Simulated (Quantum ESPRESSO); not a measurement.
# Band extrema and thermoelectric coefficients of TiO2, part 3 of 7

Aim: where do the bands of TiO2 have their extrema, how heavy are electrons and holes, and what Seebeck coefficient follows?

Quantum ESPRESSO 7.5; DFT PBEsol, scalar-relativistic, plane waves, GBRV ultrasoft pseudopotentials.

So far, gap on the ground-state mesh (eV): step 2 (a first look on a coarse mesh) 1.76; step 3 (relaxation) 1.79. The relaxed cell has a = 8.327 Å (conventional setting).

## 4. Ground state

The self-consistent density of the unstrained cell, on which its band runs build.

The input, scf.in:

```
 &control
    calculation='scf',
    prefix='x',
    outdir='./tmp',
    pseudo_dir='./pseudo',
    tprnfor=.true.,
    tstress=.true.,
 /
 &system
    ibrav=0,
    nat=12,
    ntyp=2,
    ecutwfc=45.0,
    ecutrho=270.0,
    occupations='fixed',
    nbnd=50,
 /
 &electrons
    conv_thr=1.0d-12,
    mixing_beta=0.7,
    electron_maxstep=100,
 /
ATOMIC_SPECIES
 Ti     47.8670  Ti.upf
 O      15.9990  O.upf
CELL_PARAMETERS angstrom
     0.000000000    4.163546220    4.163546220
     4.163546220    0.000000000    4.163546220
     4.163546220    4.163546220    0.000000000
ATOMIC_POSITIONS crystal
 Ti     0.625000000   0.625000000   0.125000000
 Ti     0.125000000   0.625000000   0.625000000
 Ti     0.625000000   0.125000000   0.625000000
 Ti     0.625000000   0.625000000   0.625000000
 O      0.390332907   0.390332907   0.390332907
 O      0.390332907   0.829001278   0.390332907
 O      0.390332907   0.390332907   0.829001278
 O      0.829001278   0.390332907   0.390332907
 O      0.859667093   0.859667093   0.420998722
 O      0.420998722   0.859667093   0.859667093
 O      0.859667093   0.420998722   0.859667093
 O      0.859667093   0.859667093   0.859667093
K_POINTS automatic
 6 6 6 0 0 0
```

Command:

```
$ OMP_NUM_THREADS=1 mpirun -n 4 pw.x -nk 4 -in scf.in > scf.out
```

What it wrote:

```text
[banner, memory and clock lines left out]
Program PWSCF v.7.5

     Message from routine setup:
     using ibrav=0 with symmetry is DISCOURAGED, use correct ibrav instead

     G-vector sticks info

     bravais-lattice index     =            0
     lattice parameter (alat)  =      11.1270  a.u.
     unit-cell volume          =     974.1297 (a.u.)^3
     number of atoms/cell      =           12
     number of atomic types    =            2
     number of electrons       =        96.00
     number of Kohn-Sham states=           50
     kinetic-energy cutoff     =      45.0000  Ry
     charge density cutoff     =     270.0000  Ry
     scf convergence threshold =      1.0E-12
     mixing beta               =       0.7000
     number of iterations used =            8  plain     mixing
     Exchange-correlation= SLA  PW   PSX  PSC
                           (   1   4  10   8   0   0   0)

     celldm(1)=  11.126979  celldm(2)=   0.000000  celldm(3)=   0.000000
     celldm(4)=   0.000000  celldm(5)=   0.000000  celldm(6)=   0.000000

     crystal axes: (cart. coord. in units of alat)
               a(1) = (   0.000000   0.707107   0.707107 )
               a(2) = (   0.707107   0.000000   0.707107 )
               a(3) = (   0.707107   0.707107   0.000000 )

     reciprocal axes: (cart. coord. in units 2 pi/alat)
               b(1) = ( -0.707107  0.707107  0.707107 )
               b(2) = (  0.707107 -0.707107  0.707107 )
               b(3) = (  0.707107  0.707107 -0.707107 )

     PseudoPot. # 1 for Ti read from file:
     ./pseudo/Ti.upf
     Pseudo is Ultrasoft + core correction, Zval = 12.0
     Using radial grid of  851 points,  6 beta functions with:
                l(1) =   0
                l(2) =   0
                l(3) =   1
                l(4) =   1
                l(5) =   2
                l(6) =   2
     Q(r) pseudized with  6 coefficients,  rinner =    1.000   1.000   1.000
                                                       1.000   1.000

     PseudoPot. # 2 for O  read from file:
     ./pseudo/O.upf
     Pseudo is Ultrasoft + core correction, Zval =  6.0
     Using radial grid of  737 points,  5 beta functions with:
                l(1) =   0
                l(2) =   0
                l(3) =   1
                l(4) =   1
                l(5) =   2
     Q(r) pseudized with  8 coefficients,  rinner =    0.900   0.900   0.900
                                                       0.900   0.900

     atomic species   valence    mass     pseudopotential
     Ti               12.00    47.86700     Ti( 1.00)
     O                 6.00    15.99900     O ( 1.00)

     48 Sym. Ops., with inversion, found (24 have fractional translation)

   Cartesian axes

     site n.     atom                  positions (alat units)
         1        Ti     tau(   1) = (   0.5303301   0.5303301   0.8838835  )
         2        Ti     tau(   2) = (   0.8838835   0.5303301   0.5303301  )
         3        Ti     tau(   3) = (   0.5303301   0.8838835   0.5303301  )
         4        Ti     tau(   4) = (   0.8838835   0.8838835   0.8838835  )
         5        O      tau(   5) = (   0.5520141   0.5520141   0.5520141  )
         6        O      tau(   6) = (   0.8621995   0.5520141   0.8621995  )
         7        O      tau(   7) = (   0.8621995   0.8621995   0.5520141  )
         8        O      tau(   8) = (   0.5520141   0.8621995   0.8621995  )
         9        O      tau(   9) = (   0.9055675   0.9055675   1.2157529  )
        10        O      tau(  10) = (   1.2157529   0.9055675   0.9055675  )
        11        O      tau(  11) = (   0.9055675   1.2157529   0.9055675  )
        12        O      tau(  12) = (   1.2157529   1.2157529   1.2157529  )

     number of k points=    16
                       cart. coord. in units 2pi/alat
        k(    1) = (   0.0000000   0.0000000   0.0000000), wk =   0.0092593
        k(    2) = (   0.1178511   0.1178511  -0.1178511), wk =   0.0740741
        k(    3) = (   0.2357023   0.2357023  -0.2357023), wk =   0.0740741
        k(    4) = (  -0.3535534  -0.3535534   0.3535534), wk =   0.0370370
        k(    5) = (   0.2357023   0.0000000  -0.0000000), wk =   0.0555556
        k(    6) = (   0.3535534   0.1178511  -0.1178511), wk =   0.2222222
        k(    7) = (  -0.2357023  -0.4714045   0.4714045), wk =   0.2222222
        k(    8) = (  -0.1178511  -0.3535534   0.3535534), wk =   0.2222222
        k(    9) = (   0.0000000  -0.2357023   0.2357023), wk =   0.1111111
        k(   10) = (   0.4714045   0.0000000  -0.0000000), wk =   0.0555556
        k(   11) = (  -0.1178511  -0.5892557   0.5892557), wk =   0.2222222
        k(   12) = (  -0.0000000  -0.4714045   0.4714045), wk =   0.1111111
        k(   13) = (  -0.7071068   0.0000000   0.0000000), wk =   0.0277778
        k(   14) = (  -0.2357023  -0.4714045   0.7071068), wk =   0.2222222
        k(   15) = (  -0.1178511  -0.3535534   0.5892557), wk =   0.2222222
        k(   16) = (  -0.7071068   0.2357023   0.0000000), wk =   0.1111111

     Dense  grid:    72929 G-vectors     FFT dimensions: (  60,  60,  60)

     Smooth grid:    39693 G-vectors     FFT dimensions: (  48,  48,  48)

     Check: negative core charge=   -0.000005

     Initial potential from superposition of free atoms

     starting charge      91.9998, renormalised to      96.0000

     negative rho (up, down):  5.198E-03 0.000E+00
     Starting wfcs are   72 randomized atomic wfcs

     per-process dynamical memory:    81.0 Mb

     Self-consistent Calculation

     iteration #  1     ecut=    45.00 Ry     beta= 0.70
     Davidson diagonalization with overlap
     ethr =  1.00E-02,  avg # of iterations =  2.0

     negative rho (up, down):  9.384E-03 0.000E+00

     total energy              =    -734.69109943 Ry
     estimated scf accuracy    <       1.99586860 Ry

     iteration #  2     ecut=    45.00 Ry     beta= 0.70
     Davidson diagonalization with overlap
     ethr =  2.08E-03,  avg # of iterations =  6.9

     negative rho (up, down):  2.821E-03 0.000E+00

     total energy              =    -730.36994248 Ry
     estimated scf accuracy    <      40.58693297 Ry

     iteration #  3     ecut=    45.00 Ry     beta= 0.70
     Davidson diagonalization with overlap
     ethr =  2.08E-03,  avg # of iterations =  6.1

     negative rho (up, down):  3.234E-03 0.000E+00

     total energy              =    -735.85084140 Ry
     estimated scf accuracy    <       0.45796718 Ry

     iteration #  4     ecut=    45.00 Ry     beta= 0.70
     Davidson diagonalization with overlap
     ethr =  4.77E-04,  avg # of iterations =  1.1

     negative rho (up, down):  3.569E-03 0.000E+00

[...]
total energy              =    -735.84000807 Ry
     estimated scf accuracy    <       0.00000002 Ry

     iteration # 15     ecut=    45.00 Ry     beta= 0.70
     Davidson diagonalization with overlap
     ethr =  1.82E-12,  avg # of iterations =  5.7

     negative rho (up, down):  4.679E-03 0.000E+00

     total energy              =    -735.84000807 Ry
     estimated scf accuracy    <          1.6E-10 Ry

     iteration # 16     ecut=    45.00 Ry     beta= 0.70
     Davidson diagonalization with overlap
     ethr =  1.64E-13,  avg # of iterations =  5.8

     negative rho (up, down):  4.679E-03 0.000E+00

     total energy              =    -735.84000807 Ry
     estimated scf accuracy    <          4.2E-09 Ry

     iteration # 17     ecut=    45.00 Ry     beta= 0.70
     Davidson diagonalization with overlap
     ethr =  1.64E-13,  avg # of iterations =  4.9

     negative rho (up, down):  4.679E-03 0.000E+00

     total energy              =    -735.84000807 Ry
     estimated scf accuracy    <          1.2E-09 Ry

     iteration # 18     ecut=    45.00 Ry     beta= 0.70
     Davidson diagonalization with overlap
     ethr =  1.64E-13,  avg # of iterations =  4.0

     negative rho (up, down):  4.679E-03 0.000E+00

     total energy              =    -735.84000807 Ry
     estimated scf accuracy    <          1.6E-10 Ry

     iteration # 19     ecut=    45.00 Ry     beta= 0.70
     Davidson diagonalization with overlap
     ethr =  1.64E-13,  avg # of iterations =  2.6

     negative rho (up, down):  4.679E-03 0.000E+00

     total energy              =    -735.84000807 Ry
     estimated scf accuracy    <          2.7E-11 Ry

     iteration # 20     ecut=    45.00 Ry     beta= 0.70
     Davidson diagonalization with overlap
     ethr =  1.00E-13,  avg # of iterations =  1.3

     negative rho (up, down):  4.679E-03 0.000E+00

     total energy              =    -735.84000807 Ry
     estimated scf accuracy    <          9.8E-12 Ry

     iteration # 21     ecut=    45.00 Ry     beta= 0.70
     Davidson diagonalization with overlap
     ethr =  1.00E-13,  avg # of iterations =  1.0

     negative rho (up, down):  4.679E-03 0.000E+00

     total energy              =    -735.84000807 Ry
     estimated scf accuracy    <          7.5E-12 Ry

     iteration # 22     ecut=    45.00 Ry     beta= 0.70
     Davidson diagonalization with overlap
     ethr =  1.00E-13,  avg # of iterations =  1.2

     negative rho (up, down):  4.679E-03 0.000E+00

     End of self-consistent calculation

          k = 0.0000 0.0000 0.0000 (  4957 PWs)   bands (ev):

   -49.9551 -49.8659 -49.8659 -49.8659 -26.8853 -26.5299 -26.5299 -26.5299
   -26.3275 -26.3275 -26.1318 -26.1318 -26.1318 -26.0672 -26.0672 -26.0672
   -11.4833 -10.4753 -10.4753 -10.4753  -9.7574  -9.5615  -9.5615  -9.5615
     0.9094   1.6080   1.6080   1.6080   2.1818   2.1818   3.1694   3.1694
     3.1735   3.1735   3.1735   3.3525   4.5587   4.5587   4.5587   4.9709
     4.9709   4.9709   5.1191   5.1191   5.1191   5.9755   5.9755   5.9755
     7.8053   7.8053

          k = 0.1179 0.1179-0.1179 (  4957 PWs)   bands (ev):

   -49.9507 -49.8703 -49.8659 -49.8659 -26.8534 -26.5209 -26.5128 -26.5128
   -26.3246 -26.3246 -26.1487 -26.1487 -26.1317 -26.1135 -26.0717 -26.0717
   -11.4018 -10.4695 -10.4266 -10.4266  -9.8297  -9.6139  -9.6139  -9.5913
     1.0522   1.7203   1.7203   1.7927   2.2115   2.2115   3.0419   3.0419
     3.1312   3.2024   3.2024   3.2876   4.4686   4.5313   4.5313   4.7915
     4.8201   4.8201   5.1233   5.1233   5.1870   5.7067   5.9775   5.9775
     8.0157   8.0157

          k = 0.2357 0.2357-0.2357 (  4964 PWs)   bands (ev):

   -49.9401 -49.8811 -49.8659 -49.8659 -26.7834 -26.4809 -26.4739 -26.4739
   -26.3117 -26.3117 -26.2341 -26.1982 -26.1982 -26.1317 -26.0769 -26.0769
   -11.2064 -10.4382 -10.3034 -10.3034 -10.0589  -9.7444  -9.7444  -9.6175
     1.4152   1.9890   1.9890   2.2871   2.2910   2.2910   2.8202   2.8202
[...]
8.4044   8.4044

          k =-0.3536-0.3536 0.3536 (  4940 PWs)   bands (ev):

[...]
8.5987   8.5987

          k = 0.2357 0.0000-0.0000 (  4945 PWs)   bands (ev):

[...]
8.0529   8.1202

          k = 0.3536 0.1179-0.1179 (  4954 PWs)   bands (ev):

[...]
8.3846   8.4673

          k =-0.2357-0.4714 0.4714 (  4970 PWs)   bands (ev):

[...]
8.6855   8.7473

          k =-0.1179-0.3536 0.3536 (  4960 PWs)   bands (ev):

[...]
8.6131   8.6691

          k = 0.0000-0.2357 0.2357 (  4952 PWs)   bands (ev):

[...]
8.2844   8.2926

          k = 0.4714 0.0000-0.0000 (  4985 PWs)   bands (ev):

[...]
8.5502   8.7567

          k =-0.1179-0.5893 0.5893 (  4972 PWs)   bands (ev):

[...]
8.8496   9.0570

          k =-0.0000-0.4714 0.4714 (  4988 PWs)   bands (ev):

[...]
8.8698   9.0420

          k =-0.7071 0.0000 0.0000 (  4992 PWs)   bands (ev):

[...]
9.0330   9.0330

          k =-0.2357-0.4714 0.7071 (  4967 PWs)   bands (ev):

[...]
8.6982   8.7929

          k =-0.1179-0.3536 0.5893 (  4972 PWs)   bands (ev):

[...]
2.9797   3.0234   3.1564   3.3660   3.6360   3.6480   3.9877   4.2307
     4.5685   4.9022   4.9114   5.0884   5.3259   5.4293   5.6489   5.7669
     8.9138   8.9991

          k =-0.7071 0.2357 0.0000 (  4970 PWs)   bands (ev):

   -49.9107 -49.9107 -49.8659 -49.8659 -26.5840 -26.5840 -26.3863 -26.3863
   -26.3206 -26.3206 -26.2860 -26.2860 -26.1982 -26.1982 -26.1101 -26.1101
   -10.6978 -10.6978 -10.1444 -10.1444  -9.9830  -9.9830  -9.9066  -9.9066
     2.0974   2.0974   2.3591   2.3591   2.6135   2.6135   2.6392   2.6392
     3.0211   3.0211   3.4148   3.4148   3.5970   3.5970   3.9385   3.9385
     4.6045   4.6045   5.0796   5.0796   5.4240   5.4240   5.6285   5.6285
     9.1352   9.1352

     highest occupied, lowest unoccupied level (ev):     6.0121    7.8053

!    total energy              =    -735.84000807 Ry
     estimated scf accuracy    <          2.0E-13 Ry

     The total energy is the sum of the following terms:
     one-electron contribution =    -426.92016139 Ry
     hartree contribution      =     251.59341700 Ry
     xc contribution           =    -129.00136566 Ry
     ewald contribution        =    -431.51189801 Ry

     convergence has been achieved in  22 iterations

     negative rho (up, down):  4.679E-03 0.000E+00

     Forces acting on atoms (cartesian axes, Ry/au):

     atom    1 type  1   force =    -0.00000000    0.00000000    0.00000000
     atom    2 type  1   force =     0.00000000   -0.00000000   -0.00000000
     atom    3 type  1   force =    -0.00000000    0.00000000    0.00000000
     atom    4 type  1   force =     0.00000000   -0.00000000    0.00000000
     atom    5 type  2   force =     0.00000237    0.00000237    0.00000237
     atom    6 type  2   force =    -0.00000237    0.00000237   -0.00000237
     atom    7 type  2   force =    -0.00000237   -0.00000237    0.00000237
     atom    8 type  2   force =     0.00000237   -0.00000237   -0.00000237
     atom    9 type  2   force =     0.00000237    0.00000237   -0.00000237
     atom   10 type  2   force =    -0.00000237    0.00000237    0.00000237
     atom   11 type  2   force =     0.00000237   -0.00000237    0.00000237
     atom   12 type  2   force =    -0.00000237   -0.00000237   -0.00000237

     Total force =     0.000012     Total SCF correction =     0.000001

     Computing stress (Cartesian axis) and pressure

     negative rho (up, down):  4.679E-03 0.000E+00
          total   stress  (Ry/bohr**3)                   (kbar)     P=        0.50
   0.00000338   0.00000000   0.00000000            0.50        0.00        0.00
   0.00000000   0.00000338   0.00000000            0.00        0.50        0.00
   0.00000000   0.00000000   0.00000338            0.00        0.00        0.50

     XML data file, charge density, pseudopotentials, collected wavefunctions
```

Elapsed: 73 s, on 4 MPI ranks of Arm Neoverse V1, shared host; peak memory 0.19 GiB; 4.9 min of CPU time.

At this level the gap is 1.79 eV on the k-mesh of the self-consistent run, which can miss the band edges.

(Part 3 of 7 ends here.)

[Launcher and loader lines and one remark on files are left out of these logs.]

[Logs are printed without paths, hosts, clocks, repeated set-up lines and the standing remarks that a program may print on its own settings, such as how far it seeks lower states.]

[Hosts, paths, dates, database ids (printed as entryN), source tags and the programs' standing remarks are cut or masked in the printed files.]
